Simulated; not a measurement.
# Preparing ZnS (F-43m) as a host crystal, part 2 of 2

Before any defect goes in: ZnS (F-43m) at rest, and how it screens a charge.

Plane-wave PAW DFT, PBEsol; relaxation of the host's cell and atoms; PAW set soft_1 (the session's first sound run).

So far, mean electronic dielectric tensor: step 3 (dielectric tensors of the host) 6.08.

### Step 5. Defect free supercell at the zone centre

Level of this step: plane-wave PAW DFT, PBEsol; single point of the defect-free host, a test of the k-point sampling; PAW set soft_1.

The supercell is run at the zone centre, to see how far that sampling misses the dense mesh.

System of this step: ZnS (F-43m). The cell holds 72 atoms: 36 Zn and 36 S. Its edges and angles: a = 11.363 Å, b = 11.363 Å, c = 15.150 Å, α = 60.0°, β = 60.0°, γ = 60.0°.

Contents of pristine.sampling_gamma/input.yaml:

```yaml
crystal:
  lattice:
    - [0.0, 8.0345332199, 8.0345332199]
    - [8.0345332199, 0.0, 8.0345332199]
    - [10.7127109599, 10.7127109599, 0.0]
  atoms:
    - { symbol: Zn, position: [0.0, 0.0, 0.0] }
    - { symbol: S, position: [0.25, 0.25, 0.1875] }
    - { symbol: Zn, position: [0.0, 0.0, 0.25] }
    - { symbol: S, position: [0.25, 0.25, 0.4375] }
    - { symbol: Zn, position: [0.0, 0.0, 0.5] }
    - { symbol: S, position: [0.25, 0.25, 0.6875] }
    - { symbol: Zn, position: [0.0, 0.0, 0.75] }
    - { symbol: S, position: [0.25, 0.25, 0.9375] }
    - { symbol: Zn, position: [0.0, 0.3333333333, 0.0] }
    - { symbol: S, position: [0.25, 0.5833333333, 0.1875] }
    - { symbol: Zn, position: [0.0, 0.3333333333, 0.25] }
    - { symbol: S, position: [0.25, 0.5833333333, 0.4375] }
    - { symbol: Zn, position: [0.0, 0.3333333333, 0.5] }
    - { symbol: S, position: [0.25, 0.5833333333, 0.6875] }
    - { symbol: Zn, position: [0.0, 0.3333333333, 0.75] }
    - { symbol: S, position: [0.25, 0.5833333333, 0.9375] }
    - { symbol: Zn, position: [0.0, 0.6666666667, 0.0] }
    - { symbol: S, position: [0.25, 0.9166666667, 0.1875] }
    - { symbol: Zn, position: [0.0, 0.6666666667, 0.25] }
    - { symbol: S, position: [0.25, 0.9166666667, 0.4375] }
    - { symbol: Zn, position: [0.0, 0.6666666667, 0.5] }
    - { symbol: S, position: [0.25, 0.9166666667, 0.6875] }
    - { symbol: Zn, position: [0.0, 0.6666666667, 0.75] }
    - { symbol: S, position: [0.25, 0.9166666667, 0.9375] }
    - { symbol: Zn, position: [0.3333333333, 0.0, 0.0] }
    - { symbol: S, position: [0.5833333333, 0.25, 0.1875] }
    - { symbol: Zn, position: [0.3333333333, 0.0, 0.25] }
    - { symbol: S, position: [0.5833333333, 0.25, 0.4375] }
    - { symbol: Zn, position: [0.3333333333, 0.0, 0.5] }
    - { symbol: S, position: [0.5833333333, 0.25, 0.6875] }
    - { symbol: Zn, position: [0.3333333333, 0.0, 0.75] }
    - { symbol: S, position: [0.5833333333, 0.25, 0.9375] }
    - { symbol: Zn, position: [0.3333333333, 0.3333333333, 0.0] }
    - { symbol: S, position: [0.5833333333, 0.5833333333, 0.1875] }
    - { symbol: Zn, position: [0.3333333333, 0.3333333333, 0.25] }
    - { symbol: S, position: [0.5833333333, 0.5833333333, 0.4375] }
    - { symbol: Zn, position: [0.3333333333, 0.3333333333, 0.5] }
    - { symbol: S, position: [0.5833333333, 0.5833333333, 0.6875] }
    - { symbol: Zn, position: [0.3333333333, 0.3333333333, 0.75] }
    - { symbol: S, position: [0.5833333333, 0.5833333333, 0.9375] }
    - { symbol: Zn, position: [0.3333333333, 0.6666666667, 0.0] }
    - { symbol: S, position: [0.5833333333, 0.9166666667, 0.1875] }
    - { symbol: Zn, position: [0.3333333333, 0.6666666667, 0.25] }
    - { symbol: S, position: [0.5833333333, 0.9166666667, 0.4375] }
    - { symbol: Zn, position: [0.3333333333, 0.6666666667, 0.5] }
    - { symbol: S, position: [0.5833333333, 0.9166666667, 0.6875] }
    - { symbol: Zn, position: [0.3333333333, 0.6666666667, 0.75] }
    - { symbol: S, position: [0.5833333333, 0.9166666667, 0.9375] }
    - { symbol: Zn, position: [0.6666666667, 0.0, 0.0] }
    - { symbol: S, position: [0.9166666667, 0.25, 0.1875] }
    - { symbol: Zn, position: [0.6666666667, 0.0, 0.25] }
    - { symbol: S, position: [0.9166666667, 0.25, 0.4375] }
    - { symbol: Zn, position: [0.6666666667, 0.0, 0.5] }
    - { symbol: S, position: [0.9166666667, 0.25, 0.6875] }
    - { symbol: Zn, position: [0.6666666667, 0.0, 0.75] }
    - { symbol: S, position: [0.9166666667, 0.25, 0.9375] }
    - { symbol: Zn, position: [0.6666666667, 0.3333333333, 0.0] }
    - { symbol: S, position: [0.9166666667, 0.5833333333, 0.1875] }
    - { symbol: Zn, position: [0.6666666667, 0.3333333333, 0.25] }
    - { symbol: S, position: [0.9166666667, 0.5833333333, 0.4375] }
    - { symbol: Zn, position: [0.6666666667, 0.3333333333, 0.5] }
    - { symbol: S, position: [0.9166666667, 0.5833333333, 0.6875] }
    - { symbol: Zn, position: [0.6666666667, 0.3333333333, 0.75] }
    - { symbol: S, position: [0.9166666667, 0.5833333333, 0.9375] }
    - { symbol: Zn, position: [0.6666666667, 0.6666666667, 0.0] }
    - { symbol: S, position: [0.9166666667, 0.9166666667, 0.1875] }
    - { symbol: Zn, position: [0.6666666667, 0.6666666667, 0.25] }
    - { symbol: S, position: [0.9166666667, 0.9166666667, 0.4375] }
    - { symbol: Zn, position: [0.6666666667, 0.6666666667, 0.5] }
    - { symbol: S, position: [0.9166666667, 0.9166666667, 0.6875] }
    - { symbol: Zn, position: [0.6666666667, 0.6666666667, 0.75] }
    - { symbol: S, position: [0.9166666667, 0.9166666667, 0.9375] }
basis:
  ecutwfc: 420
  xc_grid: 2
hamiltonian:
  xc: pbesol
  pseudopotentials: { kind: paw, paw: { folder: soft_1 }, xc_functional: pbe }
kpoints:
  mp_grid: { grid: [1, 1, 1] }
scf:
  occupations: { method: fermi_dirac, width: 0.01 }
  max_iter: 100
  lower_state_search: "off"
checkpoint:
  write: "../pristine.sampling_gamma.run"
  compress: false
  write_wavefunctions: false
  write_every: 100000
```

Run with:

```sh
$ dft run input.yaml --threads 32 --pin off --max-ram 84787MiB --backend cuda --events-out ev --progress --plain --runs-dir out --max-vram 78GiB
```

Numbers of over 12 decimals in the logs are rounded to 6 here.

The log of the run:

```text
[...]
GPU FFT provider: cuFFT
GPU libraries: cuBLAS 13.8.1, cuFFT 12.4.0, cuSOLVER 12.3.2
[...]
Crystal: 72 atoms, lattice volume = 1383.091 Å³
Basis set: ecut = 420 eV, 26995 PW (Γ), exchange–correlation on 160×160×216 points (8 copies of the dense FFT grid, shifted against one another)
Bands: 396, of which v1, the nominal top of the filled ones, is band 324 counted from 1 (323 counted from 0)
Symmetry: 72 space group operations
[...]
k-points: 1
[...]
GPU buffer pool allocated for 691200 grid points (all kernels)
[...]
SCF iter   1: F=—  HF=-150026.602150 eV  |Δ(HF+E_count)|=         —  Δρ=3.94e-2  dr2=1.31e1  Hψ=1895
[...]
SCF iter   5: F=—  HF=-150023.094242 eV  |Δ(HF+E_count)|=   3.61e-2  Δρ=4.46e-4  dr2=3.53e-3  Hψ=628
automatic band count: iteration 5 solves 375 bands in place of 396: the levels show a gap, and the empty bands left out lie too high to hold charge; the band table lists the bands solved (type scf.n_extra_bands for more)
SCF iter   6: F=—  HF=-150023.099454 eV  |Δ(HF+E_count)|=   5.21e-3  Δρ=2.23e-4  dr2=7.22e-4  Hψ=664
[...]
SCF iter   9: F=-150023.100258 eV  HF=-150023.100258 eV  |Δ(HF+E_count)|=   1.16e-7  Δρ=1.34e-6  dr2=3.98e-8  Hψ=1468
SCF 1 converged in 9 iterations: F = -150023.100258 eV  dr2 = 3.98e-8
[...]
SCF converged after 9 iterations
Free energy (F): -150023.100258 eV
[...]
Internal energy: -150023.100258 eV  (E = F + TS)
E sigma→0 (E₀):  -150023.100258 eV
Fermi energy:    7.107475 eV
[...]
```

Elapsed: 1.4 s, on 1 × NVIDIA GB200 with 32 threads of Arm Neoverse V2, shared host; peak memory 1.1 GiB; 3.4 s of CPU time.

### Step 6. Defect free supercell at the quarter point

The supercell is run at one point off the zone centre, to see how far that sampling misses the dense mesh.

pristine.sampling_quarter/input.yaml, as its differences from pristine.sampling_gamma/input.yaml of step 5:

```diff
@@ -85,3 +85,3 @@
 kpoints:
-  mp_grid: { grid: [1, 1, 1] }
+  mp_grid: { grid: [1, 1, 1], shift: [0.25, 0.25, 0.25] }
 scf:
@@ -91,3 +91,3 @@
 checkpoint:
-  write: "../pristine.sampling_gamma.run"
+  write: "../pristine.sampling_quarter.run"
   compress: false
```

The log of the run:

```text
[...]
GPU FFT provider: cuFFT
GPU libraries: cuBLAS 13.8.1, cuFFT 12.4.0, cuSOLVER 12.3.2
[...]
Crystal: 72 atoms, lattice volume = 1383.091 Å³
Basis set: ecut = 420 eV, 26995 PW (Γ), exchange–correlation on 160×160×216 points (8 copies of the dense FFT grid, shifted against one another)
Bands: 396, of which v1, the nominal top of the filled ones, is band 324 counted from 1 (323 counted from 0)
Symmetry: 72 space group operations
[...]
k-points: 1
[...]
GPU buffer pool allocated for 691200 grid points (all kernels)
[...]
SCF iter   1: F=—  HF=-150029.586172 eV  |Δ(HF+E_count)|=         —  Δρ=3.86e-2  dr2=1.21e1  Hψ=1904
[...]
SCF iter   9: F=-150026.413805 eV  HF=-150026.413805 eV  |Δ(HF+E_count)|=   1.07e-7  Δρ=1.29e-6  dr2=3.67e-8  Hψ=1318
SCF 1 converged in 9 iterations: F = -150026.413805 eV  dr2 = 3.67e-8
[...]
SCF converged after 9 iterations
Free energy (F): -150026.413805 eV
[...]
Internal energy: -150026.413805 eV  (E = F + TS)
E sigma→0 (E₀):  -150026.413805 eV
Fermi energy:    7.267240 eV
[...]
```

Run time: 1.5 s. Hardware: 1 × NVIDIA GB200 with 32 threads; peak memory 1.4 GiB.

### Step 7. What came out

```json
{
 "primitive cell vectors, lengths": "3.788, 3.788, 3.788 Å",
 "electronic dielectric constant": "6.08",
 "static dielectric constant": "8.98",
 "gap on the k-mesh of the response run (PBEsol)": "2.08 eV",
 "energy an atom at the zone centre alone less that on the dense mesh": "0.066 eV",
 "energy an atom at one point at (¼, ¼, ¼) less that on the dense mesh": "0.020 eV"
}
```

Step 2: The cell shrank by 1.7 % in volume. The k-mesh can miss the band edges, so this gap is an upper bound at this level. All at zero temperature.

[Logs are printed without paths, hosts, clocks, repeated set-up lines and the standing remarks that a program may print on its own settings, such as how far it seeks lower states.]

[Hosts, paths, dates, database ids (printed as entryN), source tags and the programs' standing remarks are cut or masked in the printed files.]

[Runs of the host that timed out are not shown.]

[For some hosts the program warned that the k-mesh of the response run may be too coarse for force constants and the static dielectric constant; such warnings are not always shown.]

[The program warned that the k-mesh of a response run behind this text may be too coarse: force constants, and the static dielectric constant and all else formed from them, are not shown converged.]
